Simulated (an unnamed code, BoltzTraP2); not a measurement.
# CdTe: band edges, effective masses and transport

How do electrons and holes move in CdTe? Find the band edges, their curvature and the transport coefficients against doping.

Main program and level: unnamed code; DFT LDA, scalar-relativistic, plane waves, PAW.

The database entry behind the starting cell differs from later determinations by our own check (an axis about 1.1 % short against later determinations), so it need not match the best structure at ambient conditions.

### Step 1. The structure

It takes space group F-43m (No. 216, cubic). Conventional cell: a = 6.410 Å, b = 6.410 Å, c = 6.410 Å, α = 90.00°, β = 90.00°, γ = 90.00°. Cd has 4 Te at 2.78 Å nearest. Te has 4 Cd at 2.78 Å nearest. Farther neighbours and most contacts between anions are not listed.

### Step 2. A first look on a coarse mesh

A cheap first run: it tells metal from semiconductor and sets the mesh and the occupations of what follows.

File input.yaml:

```yaml
crystal:
  lattice:
    - [0.0, 3.205, 3.205]
    - [3.205, 0.0, 3.205]
    - [3.205, 3.205, 0.0]
  atoms:
    - { symbol: Cd, position: [0.0, 0.0, 0.0] }
    - { symbol: Te, position: [0.75, 0.75, 0.75] }
kpoints:
  mp_grid: { grid: [6, 6, 6] }
hamiltonian:
  xc: lda
scf:
  occupations: { method: gaussian, width: 0.05 }
output:
  forces: true
  stress: true
  eigenvalues: true
```

Started as:

```sh
dft run input.yaml --threads 4 --pin off --max-ram 9216MiB --backend cpu --events-out ev --progress --plain --runs-dir out
```

Numbers of over 12 decimals in the logs are rounded to 6 here.

What it wrote:

```text
Engine: dft, x86_64-unknown-linux-gnu
Pseudopotentials: kind: paw
Pseudopotential: Cd, paw, valence charge 20, recommended cutoff 420 eV (normal), Cd.paw
Pseudopotential: Te, paw, valence charge 16, recommended cutoff 420 eV (normal), Te.paw
Functional definition: SPW92
  exchange = slater_x
  correlation = pw_c
Crystal: 2 atoms, lattice volume = 65.844 Å³
Basis set: ecut = 420 eV, 1243 PW (Γ)
Bands: 22, of which v1, the nominal top of the filled ones, is band 18 counted from 1 (17 counted from 0)
Symmetry: 24 space group operations
Space group: F-43m (ITA 216), of the structure as read, at distance tolerance 4.0e-5 Å
k-points: 16 of 216 (time reversal used)
Non-local potential: Cd, projectors of the file, l = 0: 3, l = 1: 2, l = 2: 2, l = 3: 1
Non-local potential: Te, projectors of the file, l = 0: 2, l = 1: 2, l = 2: 2, l = 3: 2
PAW form: soft (Blöchl's): semilocal exchange-correlation on the pseudo side does not see the compensation charge
PAW frozen core: Cd, regenerated for the run's functional, and the local potential with it (the file was generated under x = pbe(κ = 0.804, μ = 0.219515), c = pbe(β = 0.066725))
PAW frozen core: Te, regenerated for the run's functional, and the local potential with it (the file was generated under x = pbe(κ = 0.804, μ = 0.219515), c = pbe(β = 0.066725))
PAW one-centre angular grid: Cd, 590 points (default); XC on 64 Gauss nodes
PAW one-centre angular grid: Te, 590 points (default); XC on 64 Gauss nodes
Initial density: superposition of atomic densities (neutral atoms: chi_scale 0, normalization atom), corrected by the library's trained network
Initial wavefunctions: pseudopotential atomic-orbital guess
Functional: x = slater, c = lda
SCF iter   1: F=—  HF=-14945.811241 eV  |F-HF|=—  |Δ(HF+E_count)|=         —  Δρ=6.51e-3  dr2=2.03e-2  ethr=1.77e-3  ⟨swp⟩=6.1  Hψ=1664  notcnv=0
preconditioner: auto → none  [insulator: Δε(μ)=0.571 eV  Ē_g=11.383 eV  σ=0.050 eV  W_gap=1.00  n_scr=14 (ndim 8)  ℏωp=19.4 eV  f_vac=0.179  D(μ)=0.00/eV (n_scr^D=0)  ε∞_Penn≈3.9]
SCF iter   2: F=—  HF=-14945.804305 eV  |F-HF|=—  |Δ(HF+E_count)|=   6.94e-3  Δρ=2.11e-3  dr2=1.29e-3  ethr=5.65e-5  ⟨swp⟩=3.0  Hψ=832  notcnv=0
SCF iter   3: F=—  HF=-14945.804201 eV  |F-HF|=—  |Δ(HF+E_count)|=   1.04e-4  Δρ=1.02e-3  dr2=3.05e-4  ethr=3.58e-6  ⟨swp⟩=2.2  Hψ=515  notcnv=0
SCF iter   4: F=—  HF=-14945.804199 eV  |F-HF|=—  |Δ(HF+E_count)|=   1.98e-6  Δρ=2.97e-4  dr2=5.28e-5  ethr=8.48e-7  ⟨swp⟩=2.0  Hψ=480  notcnv=0
SCF iter   5: F=—  HF=-14945.804168 eV  |F-HF|=—  |Δ(HF+E_count)|=   3.10e-5  Δρ=2.07e-5  dr2=2.69e-7  ethr=1.47e-7  ⟨swp⟩=2.0  Hψ=485  notcnv=0
SCF iter   6: F=-14945.804168 eV  HF=-14945.804168 eV  |F-HF|=2.44e-8  |Δ(HF+E_count)|=   6.63e-8  Δρ=8.13e-6  dr2=2.77e-8  ethr=2.78e-10  ⟨swp⟩=6.7  Hψ=1595  notcnv=0
SCF 1 converged in 6 iterations: F = -14945.804168 eV  dr2 = 2.77e-8
  greatest PAW one-centre occupation: 1.000 electrons in one spin orbital (limit 2), on the Cd atom at site 0 (counted from 0), in its partial waves of l = 0
SCF converged after 6 iterations
Free energy (F): -14945.804168 eV
Harris-Foulkes:  -14945.804168 eV  (|F-HF|=2.44e-8)
Internal energy: -14945.804168 eV  (E = F + TS)
E sigma→0 (E₀):  -14945.804168 eV
Fermi energy:    7.927597 eV
--- Per-component energies (eV) ---
  E_band       = -786.058003
  E_kinetic    = 687.586662
  E_local      = -5359.069987  (includes V_loc(G=0)·N_el)
  E_nonlocal   = -263.899385
  E_hartree    = 2700.115890
  E_xc         = -299.544924
  E_vxc        = -326.523605  (∫ρ·V_xc dr)
  E_paw        = -8457.692128  (= ΣΔE_a)
  E_vpaw       = -924.389865  (= ΣTr[D̂ρ^β])
  E_aug_tail   = -0.000224  (compensation charges beyond the density's cutoff)
  E_ewald      = -3954.745301
  E_core_change = 1.445230  (= ΣΔE_core)
  E_smearing   = -0.000000  (= −TS)
  E_closure    = -0.000000  (closes the sum)
  Σ components = -14945.804168   (vs F -14945.804168, Δ=0.00e0)
--- Forces (eV/Å), atoms counted from 1 ---
  atom   1  Cd    -0.00000000     0.00000000     0.00000000
  atom   2  Te     0.00000000    -0.00000000     0.00000000
  max |Σ_I F_I| component: 1.27e-16 eV/Å
--- Stress (GPa, compression-positive) ---
       -0.008736      -0.000000      -0.000000
       -0.000000      -0.008736       0.000000
       -0.000000       0.000000      -0.008736
  P = ⅓ Tr σ = -0.0087 GPa (-0.087 kbar)
--- Band table (eV; the first three rows and the last of 16) ---
  k-point 0: bands = [... 14 lower, -0.4797, 7.6210, 7.6210, 7.6210, 8.2297, 12.1324, 12.1324, 12.1324]
  k-point 1: bands = [... 14 lower, -0.4813, 5.7673, 7.3737, 7.3737, 9.3721, 12.2379, 12.4875, 12.4875]
  k-point 2: bands = [... 14 lower, -0.3923, 3.8366, 6.9642, 6.9642, 9.4105, 12.7809, 12.7809, 13.7839]
  k-point 15: bands = [... 14 lower, 0.0998, 3.1671, 5.2531, 5.3324, 11.2479, 11.2847, 14.2504, 14.5387]
```

Elapsed: 0.54 s, on 4 threads of Intel Xeon Platinum 8488C (Sapphire Rapids), shared host; peak memory 0.39 GiB.

Numbers from this step:

| Item | Value |
| --- | --- |
| free energy | -14945.8042 eV |
| pressure | -0.008736 GPa |
| energy per atom | -7472.9021 eV |
| volume per atom | 32.92 Å³ |
| VBM k | 0, 0, 0 |
| CBM k | 0, 0, 0 |
| gap on the ground-state mesh | 0.6087 eV |
| direct gap on the ground-state mesh | 0.6087 eV |

The cell starts near rest (0.0 GPa), and the mesh shows a gap of 0.61 eV.

### Step 3. Run at the given cell

The cell keeps its given size, so that the results do not carry the functional's error in volume. Symmetry or small forces leave the ions in place.

input.yaml, the sections that differ from step 2:

```yaml
kpoints:
  mp_grid: { grid: [8, 8, 8] }
scf:
  occupations: { method: gaussian, width: 0.02 }
output:
  forces: true
  stress: true
  eigenvalues: true
  populations: true
  write_density: true
  write_potential: true
  elf: true
  volumetric_format: npy
# crystal, hamiltonian: as in step 2
```

What it wrote:

```text
[...]
Crystal: 2 atoms, lattice volume = 65.844 Å³
Basis set: ecut = 420 eV, 1243 PW (Γ)
Bands: 22, of which v1, the nominal top of the filled ones, is band 18 counted from 1 (17 counted from 0)
Symmetry: 24 space group operations
[...]
k-points: 29 of 512 (time reversal used)
[...]
SCF iter   1: F=—  HF=-14945.818270 eV  |F-HF|=—  |Δ(HF+E_count)|=         —  Δρ=6.59e-3  dr2=2.14e-2  ethr=1.77e-3  ⟨swp⟩=6.3  Hψ=3048  notcnv=0
[...]
SCF iter   6: F=-14945.810887 eV  HF=-14945.810887 eV  |F-HF|=3.35e-8  |Δ(HF+E_count)|=   8.23e-8  Δρ=9.71e-6  dr2=3.86e-8  ethr=2.78e-10  ⟨swp⟩=10.9  Hψ=4737  notcnv=0
SCF 1 converged in 6 iterations: F = -14945.810887 eV  dr2 = 3.86e-8
[...]
SCF converged after 6 iterations
Free energy (F): -14945.810887 eV
[...]
Internal energy: -14945.810887 eV  (E = F + TS)
E sigma→0 (E₀):  -14945.810887 eV
Fermi energy:    7.923193 eV
[...]
--- Stress (GPa, compression-positive) ---
       -0.028613      -0.000000      -0.000000
       -0.000000      -0.028613       0.000000
       -0.000000       0.000000      -0.028613
  P = ⅓ Tr σ = -0.0286 GPa (-0.286 kbar)
--- Band table (eV; the first three rows and the last of 29) ---
  k-point 0: bands = [... 14 lower, -0.4784, 7.6172, 7.6172, 7.6172, 8.2284, 12.1318, 12.1318, 12.1318]
  k-point 1: bands = [... 14 lower, -0.4796, 6.2999, 7.4679, 7.4679, 9.1662, 12.0974, 12.3545, 12.3545]
  k-point 2: bands = [... 14 lower, -0.4793, 4.7339, 7.1543, 7.1543, 9.4829, 12.7061, 12.7061, 12.8883]
  k-point 28: bands = [... 14 lower, 0.1230, 3.1990, 5.1350, 5.2441, 11.8848, 12.1763, 13.0839, 13.7997]
--- Löwdin populations: 2 sites ---
  site symbol       q [e]
     0     Cd     18.8666
     1     Te     16.9036
  spilling = 0.006385 (of n_electrons = 36.000000)
```

The job ended after 0.98 s (4 threads; peak memory 0.45 GiB; 3.2 s of CPU time).

Numbers from this step:

| Item | Value |
| --- | --- |
| free energy | -14945.8109 eV |
| pressure | -0.02861 GPa |
| energy per atom | -7472.9054 eV |
| gap on the ground-state mesh | 0.6112 eV |
| direct gap on the ground-state mesh | 0.6112 eV |

Valence density in the ac plane of a cell with a along [110], b along [-110] and c along [001] of the cube at fractional y = 0.000, with atoms of Cd and Te within 0.2 Å of it. It is the smooth field of the valence electrons, not physical close to the nuclei.

Ten steps, logarithmic in the rise over the least value, from '_' (0 e/Å³) to '@' (22 e/Å³), each cell a mean:
```
@@##==..__________..==##@@%%**::..________..::**%%
**++::..__________..::++****--..____________..--**
::::..______________..::::::..________________..::
__________________________________________________
__________________________________________________
__________________________________________________
__________________________________________________
__________________________________________________
____________..______________________....__________
________..::::::..______________....::::....______
______..::====--::..__________....--====--....____
____..::==##%%**==::..________..::++####++::..____
____..::++%%@@%%++::..______....--**@@%%**--....__
......::==##%%##==::..........::--++####++--......
==--::::::==++==::::::--====::::::--====--::::::==
%%**--....::::::..::--**%%##++::..::::::::..::++##
@@%%==..............==%%@@@@**--............--**@@
```
Columns run along a (9.1 Å), rows up along c (6.4 Å), edges of the conventional cell, whose origin can differ from the input's. Atoms in or near the plane, at fractional coordinates: Cd at (0.50, 0.00), Cd at (0.00, 0.00), Te at (0.75, 0.25), Te at (0.25, 0.25).

ELF in the ac plane of a cell with a along [110], b along [-110] and c along [001] of the cube at fractional y = 0.000, with atoms of Cd and Te within 0.2 Å of it. It is the smooth field of the valence electrons, not physical close to the nuclei.

Ten even steps from '0' (0.01) to '9' (0.83), each cell a mean:
```
8632223222468752223322257
5432100012345532110011235
2221000001222221100001222
1110000000111111000000111
1100000000011100000000001
0000000000000000000000000
0000000000000000000000000
0000123210000000122221000
0002466642000001356653100
0025777775200014677776410
0157654567510036664466630
0266521256620147631136741
1366400047631257620026742
2257520257522236631136632
3236654576333324764467423
6523676763356642577775246
9732466642479852356653258
```
Columns run along a (9.1 Å), rows up along c (6.4 Å), edges of the conventional cell, whose origin can differ from the input's. Atoms in or near the plane, at fractional coordinates: Cd at (0.50, 0.00), Cd at (0.00, 0.00), Te at (0.75, 0.25), Te at (0.25, 0.25).

Electrostatic potential energy in the ac plane of a cell with a along [110], b along [-110] and c along [001] of the cube at fractional y = 0.000, with atoms of Cd and Te within 0.2 Å of it. With pseudopotentials it is smooth inside the atoms' cores, unlike the true potential.

Ten even steps from '0' (-19 eV) to '9' (29 eV), each cell a mean:
```
0025666654100003566665300
0135666665310024566665420
3456666666543345666666543
5566666666655566666666665
6666666666666666666666666
6666666666666666666666666
6666666666666666666666666
6666666666666666666666666
6666655566666666665566666
6665543456666666543345666
6665222235666665422224566
6653279724566665249842566
6653399933566654179962456
5553279723555554249942555
1344223224421234322224432
0024543454200014543345410
0014555554100003555555300
```
Columns run along a (9.1 Å; values clipped at the 3rd and 97th percentile), rows up along c (6.4 Å), edges of the conventional cell, whose origin can differ from the input's. Atoms in or near the plane, at fractional coordinates: Cd at (0.50, 0.00), Cd at (0.00, 0.00), Te at (0.75, 0.25), Te at (0.25, 0.25).

### Step 4. Bands over the whole zone

A mesh of 18×18×18 points at fixed density shows where the extrema lie and feeds the interpolation.

input.yaml, the sections that differ from step 3:

```yaml
kpoints:
  mp_grid: { grid: [8, 8, 8] }
  band_path:
    path:
      - [[0.0, 0.0, 0.0], [-0.5, -0.5, 0.0], [-0.375, -0.375, 0.25]]
      - [[-0.375, 0.0, 0.375], [0.0, 0.0, 0.0], [0.0, 0.0, 0.5], [-0.5, -0.25, 0.25], [-0.5, -0.5, 0.0]]
    npoints: 8
scf:
  occupations: { method: gaussian, width: 0.01 }
  n_extra_bands: 8
output:
  eigenvalues: true
  boltztrap: { nscf_kmesh: [18, 18, 18] }
checkpoint:
  read: start.run
  write: ck
  compress: false
  write_wavefunctions: false
  write_every: 100000
# crystal, hamiltonian: as in step 3
```

What it wrote:

```text
[...]
Crystal: 2 atoms, lattice volume = 65.844 Å³
Basis set: ecut = 420 eV, 1243 PW (Γ)
Bands: 26, of which v1, the nominal top of the filled ones, is band 18 counted from 1 (17 counted from 0)
Symmetry: 24 space group operations
[...]
k-points: 29 of 512 (time reversal used)
[...]
Stability of the state it starts from, as read at its close in the unpolarized treatment: not read negative (Ritz values of 1 − χ₀K, real part plus size of imaginary part, from 1.0 to 1.9, by its mixing steps under the symmetry group of the SCF that read it)
[...]
iter 1 solved again at ethr=9.20e-8 eV; its pass at ethr=3.10e-3 eV (dr2=3.31e-5 eV) is discarded
[...]
SCF iter   2: F=-14945.810887 eV  HF=-14945.810887 eV  |F-HF|=4.05e-9  |Δ(HF+E_count)|=   1.41e-7  Δρ=2.61e-6  dr2=5.36e-9  ethr=1.06e-10  ⟨swp⟩=5.6  Hψ=2671  notcnv=0
SCF 1 converged in 2 iterations: F = -14945.810887 eV  dr2 = 5.36e-9
[...]
NSCF: frozen V_eff on 50 k-points
[...]
SCF converged after 2 iterations
Free energy (F): -14945.810887 eV
[...]
Internal energy: -14945.810887 eV  (E = F + TS)
E sigma→0 (E₀):  -14945.810887 eV
Fermi energy:    7.922928 eV
[...]
--- Band table (eV; the first three rows and the last of 29) ---
  k-point 0: bands = [... 14 lower, -0.4786, 7.6172, 7.6172, 7.6172, 8.2284, 12.1318, 12.1318, 12.1318, ... 4 higher]
  k-point 1: bands = [... 14 lower, -0.4798, 6.2999, 7.4679, 7.4679, 9.1662, 12.0974, 12.3545, 12.3545, ... 4 higher]
  k-point 2: bands = [... 14 lower, -0.4795, 4.7339, 7.1543, 7.1543, 9.4829, 12.7061, 12.7061, 12.8883, ... 4 higher]
  k-point 28: bands = [... 14 lower, 0.1228, 3.1990, 5.1350, 5.2441, 11.8848, 12.1763, 13.0839, 13.7997, ... 4 higher]
```

The job ended after 4.4 s (4 threads; peak memory 0.49 GiB; 17 s of CPU time).

The electronic bands at the labelled points (eV, zero at the Fermi level of the run; v1 is the highest filled band, c1 the lowest empty one):

| point | v3 | v2 | v1 | c1 | c2 | c3 | c4 |
| --- | --- | --- | --- | --- | --- | --- | --- |
| Γ | -0.31 | -0.31 | -0.31 | 0.31 | 4.21 | 4.21 | 4.21 |
| halfway | -3.11 | -1.48 | -1.48 | 2.56 | 2.86 | 6.15 | 6.15 |
| X | -4.84 | -2.30 | -2.30 | 2.08 | 2.25 | 8.48 | 8.86 |
| halfway | -4.81 | -2.62 | -2.21 | 2.23 | 2.81 | 7.75 | 8.20 |
| U | -4.75 | -3.05 | -1.96 | 2.44 | 4.14 | 6.97 | 7.16 |
| jump to K | -4.75 | -3.05 | -1.96 | 2.44 | 4.14 | 6.97 | 7.16 |
| halfway | -3.48 | -1.92 | -0.79 | 2.46 | 4.47 | 4.95 | 5.02 |
| Γ | -0.31 | -0.31 | -0.31 | 0.31 | 4.21 | 4.21 | 4.21 |
| halfway | -3.19 | -0.77 | -0.77 | 1.56 | 4.78 | 4.78 | 4.96 |
| L | -4.99 | -1.14 | -1.14 | 1.37 | 4.82 | 4.82 | 6.56 |
| halfway | -4.79 | -2.52 | -1.67 | 2.87 | 4.15 | 5.63 | 6.85 |
| W | -4.72 | -2.79 | -2.68 | 3.96 | 4.25 | 5.16 | 5.88 |
| halfway | -4.79 | -2.55 | -2.50 | 2.82 | 2.93 | 7.12 | 7.20 |
| X | -4.84 | -2.30 | -2.30 | 2.08 | 2.25 | 8.48 | 8.86 |

The electronic bands as a text plot (rows in eV, shown from -5.0 to 4.2 only):

```
    4.0 |++               +      ++++++++++           ++  ++
    3.6 |  ++            +                              ++  +
    3.3 |    +          +                              +
    2.9 |     ++++     +    ++++                      +      +
    2.5 |    ++++++++ +  +++    +                    +        +++
    2.1 |         +++++++        ++                 +          ++
    1.7 |  ++                      ++       +     ++
    1.3 |                                +++ +++++
    1.0 | +                          +
    0.6 |                               +
    0.2 |+                            ++
   -0.2 |*                           ****
   -0.6 | ***                    *****   ****
   -1.0 | *  *                ***  ***  *    *****
   -1.3 |     **            **   **               ****
   -1.7 |  **   **         *    *  **    **         * *
   -2.1 |         *********                          * **
   -2.5 |    *        **      **           *          *  ********
   -2.9 |               *** **   **                    ******
   -3.3 |     **           *                *
   -3.6 |       **              *
   -4.0 |                     **             **
   -4.4 |         *         **                 *
   -4.8 |          *********                    *****************
         Γ           X  U|K            Γ         L        W     X
```

The path shows a direct gap of 0.61 eV (valence top at Γ, conduction bottom at Γ).

[end of part 1 of 2]

[Launcher and loader lines and one remark on files are left out of these logs.]

[Logs are printed without paths, hosts, clocks, repeated set-up lines and the standing remarks that a program may print on its own settings, such as how far it seeks lower states.]

[Hosts, paths, dates, database ids (printed as entryN), source tags and the programs' standing remarks are cut or masked in the printed files.]
